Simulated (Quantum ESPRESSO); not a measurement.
# Collinear magnetic orders of MnSb with Quantum ESPRESSO, part 2 of 2

Does MnSb prefer parallel or opposed moments, or none?

Quantum ESPRESSO 7.5; PBE; plane waves with GBRV 1.5 PBE potentials, no spin-orbit coupling.

So far, absolute magnetization (μB): step 2 (run 1 (ferro ++)) 7.64; step 3 (antiferromagnetic, Kohn–Sham states 39, start moments [3.5 …) 7.35.

The database entry behind the starting cell differs from later determinations by our own check (a about 0.5 % long), so it need not match the best structure at ambient conditions.

## 4. Start 3: antiferro q=(0,1/2,0) +−−+

The cell is doubled to 8 atoms to hold this order. The wavevector q is in fractions of the reciprocal vectors of the crystal's primitive cell, as the cells of these inputs are built from it; moments change sign between cells as cos(2π q·R).

The input, pw.in:

```
&CONTROL
  calculation = 'scf'
  prefix = 'pwscf'
  outdir = './tmp'
  pseudo_dir = './pseudo'
  disk_io = 'nowf'
/
&SYSTEM
  ibrav = 0
  celldm(1) = 8
  nat = 8
  ntyp = 3
  ecutwfc = 40
  ecutrho = 280
  nbnd = 74
  occupations = 'smearing'
  smearing = 'fd'
  degauss = 0.00734986
  nspin = 2
  starting_magnetization(1) = 0.2333
  starting_magnetization(2) = -0.2333
  starting_magnetization(3) = 0
/
&ELECTRONS
  conv_thr = 1.6d-08
  electron_maxstep = 150
  mixing_beta = 0.3
/
ATOMIC_SPECIES
Mn1    54.9380 mn_pbe_v1.5.uspp.F.UPF
Mn2    54.9380 mn_pbe_v1.5.uspp.F.UPF
Sb    121.7600 sb_pbe_v1.4.uspp.F.UPF
CELL_PARAMETERS alat
   0.9802954271496    0.0000000000000    0.0000000000000
  -0.9802954271496    1.6979214862480    0.0000000000000
   0.0000000000000    0.0000000000000    1.3653271250421
ATOMIC_POSITIONS crystal
Mn1     0.0000000000    0.0000000000    0.0000000000
Mn2     0.0000000000    0.5000000000    0.0000000000
Mn2     0.0000000000    0.0000000000    0.5000000000
Mn1     0.0000000000    0.5000000000    0.5000000000
Sb      0.3333333333    0.3333333334    0.2500000000
Sb      0.3333333333    0.8333333333    0.2500000000
Sb      0.6666666667    0.1666666666    0.7500000000
Sb      0.6666666667    0.6666666666    0.7500000000
K_POINTS automatic
8 4 8 0 0 0
```

The run is started by

```
$ OMP_NUM_THREADS=1 mpirun -n 2 pw.x -nk 2 -in pw.in > pw.out
```

Log:

```text
     [... lines left out ...]
Program PWSCF v.7.5 starts
     [... lines left out ...]
     number of atoms/cell      =            8
     [... lines left out ...]
     number of electrons       =       120.00
     number of Kohn-Sham states=           74
     kinetic-energy cutoff     =      40.0000  Ry
     charge density cutoff     =     280.0000  Ry
     scf convergence threshold =      1.6E-08
     [... lines left out ...]
      8 Sym. Ops., with inversion, found ( 4 have fractional translation)
     [... lines left out ...]
     number of k points=    65  Fermi-Dirac smearing, width (Ry)=  0.0073
     [... lines left out ...]
     iteration # 15     ecut=    40.00 Ry     beta= 0.30
     [... lines left out ...]
     Magnetic moment per site  (integrated on atomic sphere of radius R)
     atom   1 (R=0.273)  charge= 13.7163  magn=  3.4358
     atom   2 (R=0.273)  charge= 13.7163  magn= -3.4357
     atom   3 (R=0.273)  charge= 13.7163  magn= -3.4357
     atom   4 (R=0.273)  charge= 13.7163  magn=  3.4358
     atom   5 (R=0.273)  charge= 12.4879  magn= -0.0000
     atom   6 (R=0.273)  charge= 12.4879  magn= -0.0000
     atom   7 (R=0.273)  charge= 12.4879  magn= -0.0000
     atom   8 (R=0.273)  charge= 12.4879  magn= -0.0000
     [... lines left out ...]
     the Fermi energy is    12.1361 ev
!    total energy              =   -1584.62180048 Ry
     estimated scf accuracy    <          8.4E-09 Ry
     smearing contrib. (-TS)   =      -0.01335922 Ry
     [... lines left out ...]
     total magnetization       =     0.00 Bohr mag/cell
     absolute magnetization    =    14.98 Bohr mag/cell
     convergence has been achieved in  15 iterations
```

The job ended after 13 min (2 MPI ranks of Arm Neoverse V1, shared host; peak memory 1.2 GiB).

Spin moment in the atom's sphere by atom:

```csv
atom,spin moment in the atom's sphere (μB)
Mn1,3.44
Mn2,-3.44
Mn3,-3.44
Mn4,3.44
Sb5,0.00
Sb6,0.00
Sb7,0.00
Sb8,0.00
```

Numbers from this step:

```yaml
smearing_term_ts: 0.1818 eV
magnetization: 0 μB
absolute_magnetization: 14.98 μB
final_state: antiferromagnetic
```

## 5. Run 4, typed as antiferro q=(0,1/2,1/2) +−+−

The cell is doubled to 8 atoms to hold this order.

pw.in: that of step 4 with these lines changed.

```diff
@@ -35,3 +35,3 @@
   -0.9802954271496    1.6979214862480    0.0000000000000
-   0.0000000000000    0.0000000000000    1.3653271250421
+  -0.4901477135748    0.8489607431240    1.3653271250421
 ATOMIC_POSITIONS crystal
@@ -39,8 +39,8 @@
 Mn2     0.0000000000    0.5000000000    0.0000000000
-Mn2     0.0000000000    0.0000000000    0.5000000000
-Mn1     0.0000000000    0.5000000000    0.5000000000
-Sb      0.3333333333    0.3333333334    0.2500000000
-Sb      0.3333333333    0.8333333333    0.2500000000
-Sb      0.6666666667    0.1666666666    0.7500000000
-Sb      0.6666666667    0.6666666666    0.7500000000
+Mn1     0.0000000000    0.7500000000    0.5000000000
+Mn2     0.0000000000    0.2500000000    0.5000000000
+Sb      0.3333333333    0.2083333333    0.2500000000
+Sb      0.3333333333    0.7083333333    0.2500000000
+Sb      0.6666666667    0.7916666666    0.7500000000
+Sb      0.6666666667    0.2916666666    0.7500000000
 K_POINTS automatic
```

Log:

```text
     [... lines left out ...]
Program PWSCF v.7.5 starts
     [... lines left out ...]
     number of atoms/cell      =            8
     [... lines left out ...]
     number of electrons       =       120.00
     number of Kohn-Sham states=           74
     kinetic-energy cutoff     =      40.0000  Ry
     charge density cutoff     =     280.0000  Ry
     scf convergence threshold =      1.6E-08
     [... lines left out ...]
      4 Sym. Ops. (no inversion) found ( 2 have fractional translation)
     [... lines left out ...]
     number of k points=    55  Fermi-Dirac smearing, width (Ry)=  0.0073
     [... lines left out ...]
     iteration # 16     ecut=    40.00 Ry     beta= 0.30
     [... lines left out ...]
     Magnetic moment per site  (integrated on atomic sphere of radius R)
     atom   1 (R=0.273)  charge= 13.7199  magn=  3.3627
     atom   2 (R=0.273)  charge= 13.7199  magn= -3.3628
     atom   3 (R=0.273)  charge= 13.7199  magn=  3.3627
     atom   4 (R=0.273)  charge= 13.7200  magn= -3.3628
     atom   5 (R=0.273)  charge= 12.4774  magn=  0.0384
     atom   6 (R=0.273)  charge= 12.4774  magn= -0.0384
     atom   7 (R=0.273)  charge= 12.4848  magn=  0.0000
     atom   8 (R=0.273)  charge= 12.4848  magn=  0.0000
     [... lines left out ...]
     the Fermi energy is    12.0584 ev
!    total energy              =   -1584.61753538 Ry
     estimated scf accuracy    <          7.4E-09 Ry
     smearing contrib. (-TS)   =      -0.01511962 Ry
     [... lines left out ...]
     total magnetization       =    -0.00 Bohr mag/cell
     absolute magnetization    =    14.60 Bohr mag/cell
     convergence has been achieved in  16 iterations
```

Elapsed: 13 min, on 2 MPI ranks; peak memory 1.2 GiB.

Numbers from this step:

* smearing term TS: 0.2057 eV
* magnetization: 0 μB
* absolute magnetization: 14.60 μB
* final state: antiferromagnetic
* largest moment: 3.363 μB

## 6. Run 5 (no spin polarisation)

The input, pw.in:

```
&CONTROL
  calculation = 'scf'
  prefix = 'pwscf'
  outdir = './tmp'
  pseudo_dir = './pseudo'
  disk_io = 'nowf'
/
&SYSTEM
  ibrav = 0
  celldm(1) = 8
  nat = 4
  ntyp = 2
  ecutwfc = 40
  ecutrho = 280
  nbnd = 39
  occupations = 'smearing'
  smearing = 'fd'
  degauss = 0.00734986
/
&ELECTRONS
  conv_thr = 8d-09
  electron_maxstep = 150
  mixing_beta = 0.3
/
ATOMIC_SPECIES
Mn     54.9380 mn_pbe_v1.5.uspp.F.UPF
Sb    121.7600 sb_pbe_v1.4.uspp.F.UPF
CELL_PARAMETERS alat
   0.9802954271496    0.0000000000000    0.0000000000000
  -0.4901477135748    0.8489607431240    0.0000000000000
   0.0000000000000    0.0000000000000    1.3653271250421
ATOMIC_POSITIONS crystal
Mn      0.0000000000    0.0000000000    0.0000000000
Mn      0.0000000000    0.0000000000    0.5000000000
Sb      0.3333333333    0.6666666667    0.2500000000
Sb      0.6666666667    0.3333333333    0.7500000000
K_POINTS automatic
8 8 8 0 0 0
```

Log:

```text
     [... lines left out ...]
Program PWSCF v.7.5 starts
     [... lines left out ...]
     number of atoms/cell      =            4
     [... lines left out ...]
     number of electrons       =        60.00
     number of Kohn-Sham states=           39
     kinetic-energy cutoff     =      40.0000  Ry
     charge density cutoff     =     280.0000  Ry
     scf convergence threshold =      8.0E-09
     [... lines left out ...]
     24 Sym. Ops., with inversion, found (12 have fractional translation)
     [... lines left out ...]
     number of k points=    50  Fermi-Dirac smearing, width (Ry)=  0.0073
     [... lines left out ...]
     iteration # 12     ecut=    40.00 Ry     beta= 0.30
     [... lines left out ...]
     the Fermi energy is    11.6436 ev
!    total energy              =    -792.18056692 Ry
     estimated scf accuracy    <          3.1E-09 Ry
     smearing contrib. (-TS)   =      -0.02473473 Ry
     [... lines left out ...]
     convergence has been achieved in  12 iterations
```

The job ended after 49 s (2 MPI ranks; peak memory 0.37 GiB).

This step gave:

| Property | Result |
| --- | --- |
| smearing term TS | 0.3365 eV |
| final state | non-magnetic (no spin polarisation) |

## 7. What a mistake does

As a test, an input with a fault in it is run.

The input, pw.in:

```
&CONTROL
  calculation = 'scf'
  prefix = 'pwscf'
  outdir = './tmp'
  pseudo_dir = './pseudo'
  disk_io = 'nowf'
/
&SYSTEM
  ibrav = 0
  nat = 4
  ntyp = 2
  ecutwfc = 40
  ecutrho = 280
  nbnd = 43
  occupations = 'smearing'
  smearing = 'fd'
  degauss = 0.00734986
  nspin = 2
  starting_magnetization(1) = 0.2333
  starting_magnetization(2) = 0
/
&ELECTRONS
  conv_thr = 8d-09
  electron_maxstep = 50
  mixing_beta = 0.3
/
ATOMIC_SPECIES
Mn     54.9380 mn_pbe_v1.5.uspp.F.UPF
Sb    121.7600 sb_pbe_v1.4.uspp.F.UPF
CELL_PARAMETERS angstrom
   4.1500000000    0.0000000000    0.0000000000
  -2.0750000000    3.5940054257    0.0000000000
   0.0000000000    0.0000000000    5.7800000000
ATOMIC_POSITIONS crystal
Mn      0.0000000000    0.0000000000    0.0000000000
Mn      0.0000000000    0.0000000000    0.5000000000
Sb      0.3333333333    0.6666666667    0.2500000000
Sb      0.6666666667    0.3333333333    0.7500000000
K_POINTS automatic
1 1 1 0 0 0
```

The run is started by

```
$ OMP_NUM_THREADS=1 mpirun -n 2 pw.x -in pw.in > pw.out
```

Log:

```text
[banner, memory and clock lines left out]
Program PWSCF v.7.5 starts

     Message from routine setup:
     using ibrav=0 with symmetry is DISCOURAGED, use correct ibrav instead

     bravais-lattice index     =            0
     lattice parameter (alat)  =       7.8424  a.u.
     unit-cell volume          =     581.7699 (a.u.)^3
     number of atoms/cell      =            4
     number of atomic types    =            2
     number of electrons       =        60.00
     number of Kohn-Sham states=           43
     kinetic-energy cutoff     =      40.0000  Ry
     charge density cutoff     =     280.0000  Ry
     scf convergence threshold =      8.0E-09
     mixing beta               =       0.3000
     number of iterations used =            8  plain     mixing
     Exchange-correlation=  SLA  PW   PBX  PBC
                           (   1   4   3   4   0   0   0)

     [... lines left out ...]
     PseudoPot. # 1 for Mn read from file:
     mn_pbe_v1.5.uspp.F.UPF
     Pseudo is Ultrasoft + core correction, Zval = 15.0

     PseudoPot. # 2 for Sb read from file:
     sb_pbe_v1.4.uspp.F.UPF
     Pseudo is Ultrasoft + core correction, Zval = 15.0

     atomic species   valence    mass     pseudopotential
     Mn               15.00    54.93800     Mn( 1.00)
     Sb               15.00   121.76000     Sb( 1.00)

     Starting magnetic structure
     atomic species   magnetization
     Mn              0.233
     Sb              0.000

     24 Sym. Ops., with inversion, found (12 have fractional translation)

   Cartesian axes

     site n.     atom                  positions (alat units)
         1        Mn     tau(   1) = (   0.0000000   0.0000000   0.0000000  )
         2        Mn     tau(   2) = (   0.0000000   0.0000000   0.6963855  )
         3        Sb     tau(   3) = (  -0.0000000   0.5773503   0.3481928  )
         4        Sb     tau(   4) = (   0.5000000   0.2886751   1.0445783  )

     number of k points=     1  Fermi-Dirac smearing, width (Ry)=  0.0073

     Dense  grid:    46007 G-vectors     FFT dimensions: (  45,  45,  60)

     Smooth grid:    19843 G-vectors     FFT dimensions: (  32,  32,  48)

     Check: negative core charge=   -0.000030
     Generating pointlists ...
     new r_m :   0.2781 (alat units)  2.1811 (a.u.) for type    1
     new r_m :   0.2781 (alat units)  2.1811 (a.u.) for type    2

     Initial potential from superposition of free atoms

     starting charge      56.9998, renormalised to      60.0000
     Starting wfcs are   44 randomized atomic wfcs

     Self-consistent Calculation

     iteration #  1     ecut=    40.00 Ry     beta= 0.30
     Davidson diagonalization with overlap
     ethr =  1.00E-02,  avg # of iterations =  4.5

     total energy              =    -787.88458428 Ry
     estimated scf accuracy    <      12.65101821 Ry

     total magnetization       =     3.01 Bohr mag/cell
     absolute magnetization    =     3.25 Bohr mag/cell

     [... further iterations left out ...]

     iteration # 20     ecut=    40.00 Ry     beta= 0.30
     Davidson diagonalization with overlap
     ethr =  4.99E-11,  avg # of iterations =  2.5

     Magnetic moment per site  (integrated on atomic sphere of radius R)
     atom   1 (R=0.278)  charge= 13.9374  magn=  1.3406
     atom   2 (R=0.278)  charge= 13.9374  magn=  1.3406
     atom   3 (R=0.278)  charge= 12.4244  magn=  0.3181
     atom   4 (R=0.278)  charge= 12.4244  magn=  0.3181

     End of self-consistent calculation

     [... lines left out ...]
     the Fermi energy is    12.8999 ev

!    total energy              =    -791.66700846 Ry
     estimated scf accuracy    <          3.0E-09 Ry
     smearing contrib. (-TS)   =      -0.01786213 Ry
     internal energy E=F+TS    =    -791.64914633 Ry

     The total energy is F=E-TS. E is the sum of the following terms:
     one-electron contribution =    -400.91092499 Ry
     hartree contribution      =     231.42717067 Ry
     xc contribution           =    -141.32442056 Ry
     ewald contribution        =    -480.84097145 Ry

     total magnetization       =     3.96 Bohr mag/cell
     absolute magnetization    =     4.01 Bohr mag/cell

     convergence has been achieved in  20 iterations
```

The job ended after 12 s (2 MPI ranks; peak memory 0.29 GiB; 24 s of CPU time).

The run converged, but its input is faulty, so its numbers are not to be trusted.

The fault in the input: one k-point for a small cell.

The two runs compared:

```csv
quantity,this run,same start on sound input,difference
largest moment (μB),1.3406,3.4570,-2.12
magnetization (μB),3.963,6.738,-2.78
absolute magnetization (μB),4.009,7.641,-3.63
```

The two runs differ clearly in the largest moment: 1.34 μB against 3.46 μB.

## 8. Ranking

An order is kept where moments of 0.15 μB or more survive with the typed signs; meshes match where a doubled cell samples the same k points as the first cell.

Orders:

```csv
start,final state,typed order kept,energy over the lowest (meV a seeded atom),largest site moment (μB),net moment (μB a cell of the first run),mesh matched,CPU time (s)
ferro ++,ferromagnetic,yes,0,3.457,6.738,yes,243.5
antiferro +-,antiferromagnetic,yes,105.7,3.397,0,yes,318.5
"antiferro q=(0,1/2,0) +--+",antiferromagnetic,yes,94.8,3.436,0,yes,1535
"antiferro q=(0,1/2,1/2) +-+-",antiferromagnetic,yes,109.3,3.363,0,yes,1577
no spin polarisation,non-magnetic,-,981.4,0,0,yes,97.26
```

## 9. What came out

| Property | Result |
| --- | --- |
| lowest state found | ferromagnetic (from ferro ++) |
| largest site moment | 3.46 μB |
| next state with moments | antiferromagnetic, 94.8 meV a seeded atom higher |
| state without moments | 981 meV a seeded atom higher |

In words: Forming the moments gains more than four times the spread of the orders, as local moments do. This is the lowest of 5 collinear or spinless starts, no proof of the ground state. Energies are free energies at an electronic temperature of 1160 K, which lowers moments and differences where the moments are itinerant.

[Logs and program files are shortened in this print: banners, set-up blocks, solver, clock and traceback lines can be left out without a mark of their own.]

[Logs are printed without paths, hosts, clocks, repeated set-up lines and the standing remarks that a program may print on its own settings, such as how far it seeks lower states.]

[Hosts, paths, dates, database ids (printed as entryN), source tags and the programs' standing remarks are cut or masked in the printed files.]

[Where a cell is said to come from a database of computed structures, the database is the Materials Project.]
